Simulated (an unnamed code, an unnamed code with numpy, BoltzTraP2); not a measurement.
# Carriers in MnO2, part 2 of 2

How do electrons and holes move in MnO2? Find the band edges, their curvature and the transport coefficients against doping.

unnamed code; DFT LDA+U, scalar-relativistic, plane waves, PAW.

So far, gap on the ground-state mesh (eV): step 2 (a first look on a coarse mesh) 1.85; step 3 (relaxing the structure) 1.74; step 4 (tight relaxation) 1.74; step 5 (band mesh and path) 1.74.

## Step 9: Boltzmann transport at constant relaxation time

Boltzmann transport with one relaxation time: doping only moves the chemical potential, and τ drops out of the Seebeck and Hall coefficients.

This step: DFT LDA+U, scalar-relativistic, plane waves, PAW (unnamed code with numpy post-processing).

Numbers from this step:

* hole density-of-states mass at 300 K: 12.9 m_e, all valleys
* electron density-of-states mass at 300 K: 1.8 m_e, all valleys; rough where light
* gap used: 1.664 eV

Rigid bands, constant relaxation time; rows that the mesh does not resolve are left out; y agrees with x. Transport, by row, the first 40 of 48 rows:

```csv
T (K),"doping (cm^-3, + holes)",mu - E_VBM (eV),S x (uV/K),S z (uV/K),sigma/tau x (1/(Ω m s)),sigma/tau z (1/(Ω m s)),kappa_e/tau x (W/(m K s)),kappa_e/tau z (W/(m K s)),S² sigma/tau x (W/(m K² s)),S² sigma/tau z (W/(m K² s)),"R_H, B along z (cm³/C)",Lorenz number (1e-8 V²/K²),conductivity mass (m_e),minority/majority carriers,mean S with tau ~ 1/DOS (uV/K)
300,-1.00e21,1.837,-59.9,-59.3,3.08e19,1.81e19,2.12e14,1.25e14,1.10e11,6.36e10,-0.00513,2.29,1.06,1.60e-31,-21.4
300,-3.00e20,1.742,-113.6,-112.2,1.06e19,6.30e18,6.66e13,3.96e13,1.36e11,7.94e10,-0.0177,2.1,0.924,2.10e-29,-70
300,-1.00e20,1.69,-186.4,-184.8,3.70e18,2.23e18,2.17e13,1.29e13,1.29e11,7.61e10,-0.0534,1.95,0.878,4.70e-28,-137.5
300,-3.00e19,1.65,-281,-279.3,1.13e18,6.84e17,6.37e12,3.82e12,8.94e10,5.34e10,-0.178,1.87,0.86,7.50e-27,-228.7
300,-1.00e19,1.619,-372.9,-371.2,3.80e17,2.30e17,2.11e12,1.26e12,5.28e10,3.16e10,-0.535,1.85,0.855,7.50e-26,-319.3
300,-3.00e18,1.586,-475.7,-473.9,1.14e17,6.91e16,6.30e11,3.78e11,2.58e10,1.55e10,-1.78,1.84,0.853,8.70e-25,-421.6
300,-1.00e18,1.558,-570.1,-568.2,3.81e16,2.30e16,2.10e11,1.26e11,1.24e10,7.44e9,-5.36,1.83,0.852,7.90e-24,-515.9
300,-1.00e17,1.498,-768.3,-766.5,3.81e15,2.30e15,2.10e10,1.26e10,2.25e9,1.35e9,-53.6,1.83,0.852,8.00e-22,-714.1
300,1.00e17,0.2421,979.9,992,1.12e15,4.11e14,4.57e9,1.61e9,1.08e9,4.04e8,13.7,1.35,3.18,8.00e-22,992.1
300,1.00e18,0.1826,781.5,793.6,1.12e16,4.11e15,4.57e10,1.61e10,6.86e9,2.59e9,1.37,1.35,3.18,8.00e-24,793.7
300,3.00e18,0.1542,686.8,698.9,3.37e16,1.23e16,1.37e11,4.82e10,1.59e10,6.02e9,0.455,1.35,3.18,8.80e-25,699.1
300,1.00e19,0.123,583.1,595.1,1.12e17,4.11e16,4.58e11,1.61e11,3.82e10,1.45e10,0.137,1.35,3.18,7.90e-26,595.3
300,3.00e19,0.0944,488.4,500.3,3.37e17,1.23e17,1.38e12,4.84e11,8.04e10,3.09e10,0.0456,1.35,3.18,8.70e-27,500.8
300,1.00e20,0.0625,384.6,396.1,1.12e18,4.13e17,4.61e12,1.63e12,1.66e11,6.47e10,0.0137,1.36,3.18,7.60e-28,397.3
300,3.00e20,0.032,289.8,300.2,3.36e18,1.25e18,1.41e13,5.00e12,2.82e11,1.13e11,0.00461,1.38,3.18,7.80e-29,303.4
300,1.00e21,-0.0071,185.7,192.7,1.12e19,4.27e18,4.95e13,1.81e13,3.84e11,1.59e11,0.0014,1.47,3.18,5.20e-30,202.2
600,-1.00e21,1.816,-114.8,-115,2.84e19,1.68e19,3.52e14,2.11e14,3.74e11,2.21e11,-0.00506,2.08,1.15,1.30e-15,-52.7
600,-3.00e20,1.71,-191.3,-190.4,9.56e18,5.68e18,1.11e14,6.63e13,3.50e11,2.06e11,-0.0175,1.93,1.02,3.30e-14,-129.1
600,-1.00e20,1.638,-276.3,-275,3.31e18,1.97e18,3.70e13,2.22e13,2.53e11,1.49e11,-0.0531,1.86,0.983,4.00e-13,-213.3
600,-3.00e19,1.57,-376.3,-375,1.01e18,6.01e17,1.11e13,6.64e12,1.43e11,8.45e10,-0.177,1.84,0.969,5.00e-12,-312.9
600,-1.00e19,1.512,-469.9,-468.6,3.37e17,2.01e17,3.70e12,2.21e12,7.45e10,4.42e10,-0.533,1.83,0.965,4.60e-11,-406.3
600,-3.00e18,1.449,-573.3,-571.9,1.01e17,6.05e16,1.11e12,6.64e11,3.33e10,1.98e10,-1.78,1.82,0.964,5.20e-10,-509.6
600,-1.00e18,1.392,-667.9,-666.5,3.38e16,2.02e16,3.70e11,2.21e11,1.51e10,8.96e9,-5.33,1.82,0.963,4.70e-9,-604.2
600,-1.00e17,1.273,-866.2,-864.8,3.38e15,2.02e15,3.70e10,2.21e10,2.54e9,1.51e9,-53.3,1.82,0.963,4.70e-7,-802.5
600,1.00e17,0.5193,1027,1035,1.09e15,4.27e14,8.36e9,3.64e9,1.15e9,4.57e8,12.8,1.3,3.23,4.70e-7,1051
600,1.00e18,0.4003,828.7,836.2,1.09e16,4.27e15,8.35e10,3.63e10,7.51e9,2.98e9,1.28,1.3,3.23,4.70e-9,853
600,3.00e18,0.3434,734.1,741.5,3.28e16,1.28e16,2.51e11,1.09e11,1.77e10,7.04e9,0.426,1.3,3.23,5.20e-10,758.4
600,1.00e19,0.2811,630.3,637.8,1.09e17,4.27e16,8.36e11,3.64e11,4.34e10,1.74e10,0.128,1.3,3.23,4.70e-11,654.6
600,3.00e19,0.2241,535.6,543,3.28e17,1.28e17,2.51e12,1.09e12,9.41e10,3.78e10,0.0426,1.3,3.23,5.20e-12,559.9
600,1.00e20,0.161,431.7,439.1,1.09e18,4.27e17,8.40e12,3.66e12,2.04e11,8.24e10,0.0128,1.31,3.24,4.60e-13,456.1
600,3.00e20,0.1019,336.6,343.9,3.27e18,1.28e18,2.55e13,1.12e13,3.71e11,1.52e11,0.00423,1.32,3.24,4.90e-14,361.2
600,1.00e21,0.0311,231.6,238.6,1.09e19,4.29e18,8.87e13,3.96e13,5.83e11,2.44e11,0.00125,1.39,3.25,3.70e-15,256.6
900,-1.00e21,1.78,-160.2,-160.5,2.52e19,1.49e19,4.21e14,2.46e14,6.46e11,3.84e11,-0.00502,1.85,1.3,3.60e-10,-86.2
900,-3.00e20,1.656,-247.1,-246.9,8.34e18,4.95e18,1.34e14,7.94e13,5.09e11,3.01e11,-0.0174,1.79,1.17,5.90e-9,-174.3
900,-1.00e20,1.56,-336.2,-335.7,2.87e18,1.70e18,4.55e13,2.70e13,3.24e11,1.92e11,-0.0529,1.76,1.14,6.10e-8,-263.6
900,-3.00e19,1.463,-437.8,-437.3,8.71e17,5.17e17,1.37e13,8.13e12,1.67e11,9.89e10,-0.177,1.75,1.12,7.10e-7,-365.3
900,-1.00e19,1.377,-531.9,-531.3,2.91e17,1.73e17,4.58e12,2.72e12,8.24e10,4.88e10,-0.531,1.75,1.12,6.40e-6,-459.4
900,-3.00e18,1.283,-635.4,-634.8,8.74e16,5.20e16,1.39e12,8.20e11,3.53e10,2.09e10,-1.77,1.76,1.12,7.20e-5,-562.9
900,-1.00e18,1.198,-729.4,-729,2.92e16,1.73e16,4.90e11,2.85e11,1.55e10,9.22e9,-5.3,1.85,1.12,6.50e-4,-657.4
900,-1.00e17,1.024,-877.2,-890.4,3.16e15,1.87e15,3.35e11,1.49e11,2.43e9,1.48e9,-47.9,11.1,-,0.058,-841.4
```

Mean of the diagonal. The Seebeck coefficient by p-type doping:

```csv
p-type doping (cm^-3),300 K (μV/K),600 K (μV/K),900 K (μV/K)
1.0e17,984,1030,717
1.0e18,786,831,856
3.0e18,691,736,766
1.0e19,587,633,663
3.0e19,492,538,568
1.0e20,388,434,464
3.0e20,293,339,369
1.0e21,188,234,265
```

The density of states has structure finer than the step of the table below, so its rows give means over 0.2 eV, whole bins alone (the curve runs from -1.5 to 3.16 eV). Peaks (eV: height): -0.80: 4.19, -0.04: 1.58, 2.44: 2.92, 2.86: 4.69.

The density of states by energy, zero at the valence-band maximum; means over each step:

energy (eV), density of states (states/eV/cell) and a bar:
```
     -1.4       2.59 ##################
     -1.2       2.46 #################
     -1.0       2.98 ####################
     -0.8       3.37 #######################
     -0.6       1.29 #########
     -0.4       1.02 #######
     -0.2       0.90 ######
      0.0       0.71 #####
      0.2       0.00 
      0.4       0.00 
      0.6       0.00 
      0.8       0.00 
      1.0       0.00 
      1.2       0.00 
      1.4       0.00 
      1.6       0.01 
      1.8       0.24 ##
      2.0       0.72 #####
      2.2       1.77 ############
      2.4       2.46 #################
      2.6       2.98 ####################
      2.8       4.41 ##############################
      3.0       3.28 ######################
```

Settings: bands on 18×18×10 points, 1873 star functions (5 a point), sums on 96×96×55; no shift of the gap.

## Step 10: BoltzTraP2

BoltzTraP2 reads the same dense bands, as an independent check.

This step: DFT LDA+U, scalar-relativistic, plane waves, PAW; rigid bands, constant relaxation time (BoltzTraP2 26.3.1).

Launch:

```sh
$ btp2 -vv -n 2 interpolate -m 8 -e -0.1 -E 0.1 boltztrap.boltztrap
$ btp2 -vv -n 2 integrate interpolation.bt2 300:1000:300
```

Wall time 4.9 s (2 threads of Arm Neoverse V2, shared host); peak memory 0.49 GiB.

Resolved: 1.6 or more steps of the interpolation mesh to the thermal or Fermi wavevector, and some 400 points in the thermal shell; interpolated between the rows of .condtens and .halltens to the stated doping; y agrees with x. Transport, by row:

```csv
T (K),"doping (cm^-3, + holes)",mu - E_VBM (eV),S x (uV/K),S z (uV/K),sigma/tau x (1/(Ω m s)),sigma/tau z (1/(Ω m s)),kappa_e/tau x (W/(m K s)),kappa_e/tau z (W/(m K s)),"R_H xyz, B along z (cm³/C)",resolved by the mesh
300,-1.00e21,1.837,-59.1,-58.6,3.07e19,1.81e19,2.12e14,1.26e14,-0.00515,no
300,-3.00e20,1.742,-113.8,-113.7,1.06e19,6.30e18,6.68e13,3.94e13,-0.0177,no
300,-1.00e20,1.69,-185.4,-184.4,3.68e18,2.20e18,2.19e13,1.33e13,-0.0535,no
300,-3.00e19,1.649,-279.2,-275.3,1.13e18,6.85e17,6.43e12,4.01e12,-0.178,no
300,-1.00e19,1.618,-371,-365.3,3.80e17,2.32e17,2.12e12,1.34e12,-0.533,no
300,-1.00e18,1.557,-568,-561.3,3.81e16,2.35e16,2.11e11,1.35e11,-5.32,no
300,1.00e18,0.1829,781,792.8,1.12e16,4.08e15,4.59e10,1.60e10,1.41,yes
300,1.00e19,0.1233,582.7,594.5,1.12e17,4.08e16,4.63e11,1.62e11,0.141,yes
300,3.00e19,0.0946,488,499.7,3.35e17,1.23e17,1.39e12,4.87e11,0.0469,yes
300,1.00e20,0.0628,384.3,395.5,1.12e18,4.10e17,4.66e12,1.64e12,0.0141,yes
300,3.00e20,0.0321,289.7,299.7,3.34e18,1.24e18,1.42e13,5.03e12,0.00473,yes
300,1.00e21,-0.0072,185.9,192.2,1.11e19,4.26e18,4.97e13,1.82e13,0.00143,yes
600,-1.00e21,1.816,-114.7,-114.7,2.84e19,1.68e19,3.53e14,2.11e14,-0.00507,yes
600,-3.00e20,1.71,-191.2,-190.5,9.55e18,5.68e18,1.11e14,6.62e13,-0.0176,yes
600,-1.00e20,1.638,-275.9,-274.8,3.31e18,1.97e18,3.71e13,2.23e13,-0.0531,yes
600,-3.00e19,1.57,-375.9,-374.4,1.01e18,6.01e17,1.11e13,6.70e12,-0.177,yes
600,-1.00e19,1.511,-469.4,-467.8,3.37e17,2.01e17,3.71e12,2.24e12,-0.532,yes
600,-1.00e18,1.391,-667.3,-665.6,3.38e16,2.02e16,3.70e11,2.23e11,-5.33,yes
600,1.00e18,0.4004,828.6,835.9,1.09e16,4.26e15,8.27e10,3.58e10,1.29,yes
600,1.00e19,0.2812,630.3,637.8,1.09e17,4.26e16,8.35e11,3.64e11,0.129,yes
600,3.00e19,0.2242,535.7,543.1,3.28e17,1.28e17,2.51e12,1.09e12,0.043,yes
600,1.00e20,0.1611,431.8,439.2,1.09e18,4.26e17,8.41e12,3.67e12,0.0129,yes
600,3.00e20,0.102,336.7,344,3.27e18,1.28e18,2.55e13,1.12e13,0.00427,yes
600,1.00e21,0.0311,231.7,238.7,1.09e19,4.29e18,8.88e13,3.97e13,0.00126,yes
900,-1.00e21,1.78,-160.2,-160.3,2.52e19,1.49e19,4.21e14,2.46e14,-0.00502,yes
900,-3.00e20,1.655,-247,-246.7,8.33e18,4.95e18,1.35e14,7.94e13,-0.0175,yes
900,-1.00e20,1.56,-336,-335.4,2.87e18,1.70e18,4.56e13,2.70e13,-0.0529,yes
900,-3.00e19,1.463,-437.6,-437,8.70e17,5.17e17,1.37e13,8.15e12,-0.177,yes
900,-1.00e19,1.377,-531.6,-531,2.91e17,1.73e17,4.59e12,2.72e12,-0.531,yes
900,-1.00e18,1.198,-729.2,-728.8,2.92e16,1.74e16,4.82e11,2.82e11,-5.31,yes
900,1.00e18,0.6284,852,865.7,1.08e16,4.42e15,2.02e11,1.12e11,1.19,yes
900,1.00e19,0.4498,657.5,672.9,1.08e17,4.41e16,1.28e12,6.66e11,0.122,yes
900,3.00e19,0.3643,562.9,578.3,3.22e17,1.32e17,3.84e12,1.99e12,0.0408,yes
900,1.00e20,0.2701,459,474.5,1.07e18,4.41e17,1.28e13,6.68e12,0.0122,yes
900,3.00e20,0.1823,364.1,379.7,3.22e18,1.33e18,3.89e13,2.03e13,0.00406,yes
900,1.00e21,0.0797,259.4,275.9,1.07e19,4.44e18,1.35e14,7.06e13,0.0012,yes
```

Where its mesh resolves the carriers it lies within 1 µV/K of the own sums, in the mean over directions.

## Step 11: Outcome

```yaml
gap: 1.664 eV, indirect
valence_band_maximum: k = (0.04, 0.11, 0.48)
conduction_band_minimum: k = (0, 0.3, 0.31)
electron_masses_m: 0.487, 1.07, 1.1
electron_valleys: 6
hole_valleys: 12
hole_masses_along_100_from_the_top_branch_down_m: 15.3
hole_masses_along_001_from_the_top_branch_down_m: 14.4
seebeck_coefficient_at_300_k_n_type_1e19_cm_minus3_x_y_z: -373, -373, -371 µV/K
seebeck_coefficient_at_300_k_p_type_1e19_cm_minus3_x_y_z: 583, 583, 595 µV/K
```

MnO2 has an indirect gap of 1.66 eV at this level, from k = (0.04, 0.11, 0.48) to k = (0, 0.3, 0.31), with conductivity masses of 0.77 mₑ (from the curvature) for electrons and 3.2 mₑ (thermal average) for holes. The conduction valley is anisotropic: its heaviest mass is 2.3 times its lightest. At 1e20 cm⁻³ and 300 K the power factor over τ is larger for holes, by a factor of 1.2; equal relaxation times are assumed, which favours heavy bands. BoltzTraP2 and the finer own interpolation differ by 0 µV/K in the median over 30 shared points, 1 at most. Between 1e17 and 1e18 cm⁻³ the Seebeck coefficient of holes falls by 198 µV/K, the (k/e) ln 10 = 198 µV/K a decade of a non-degenerate gas. At 300 K and 1e18 cm⁻³ the holes give a Lorenz number of 1.35e-8 V²/K², against 1.86e-8 for one parabolic band: bands that are flat along one direction or narrow against kT pull it down (1.49e-8 in two dimensions). Semilocal functionals usually give gaps that are too small, and light masses that are too light along with them. The magnetic state is the one reached from the typed moments and may not be the lowest. The cell carries a net moment that comes from the starting order; the ground state may order otherwise, with other bands. Heavy hole masses rest on level differences of a few meV, which the changing plane-wave count disturbs at this cutoff; they can be off by a quarter. With a net moment the two band edges can belong to opposite spins, so this gap need not be an optical one.

[Launcher and loader lines and one remark on files are left out of these logs.]

[Logs are printed without paths, hosts, clocks, repeated set-up lines and the standing remarks that a program may print on its own settings, such as how far it seeks lower states.]

[Hosts, paths, dates, database ids (printed as entryN), source tags and the programs' standing remarks are cut or masked in the printed files.]
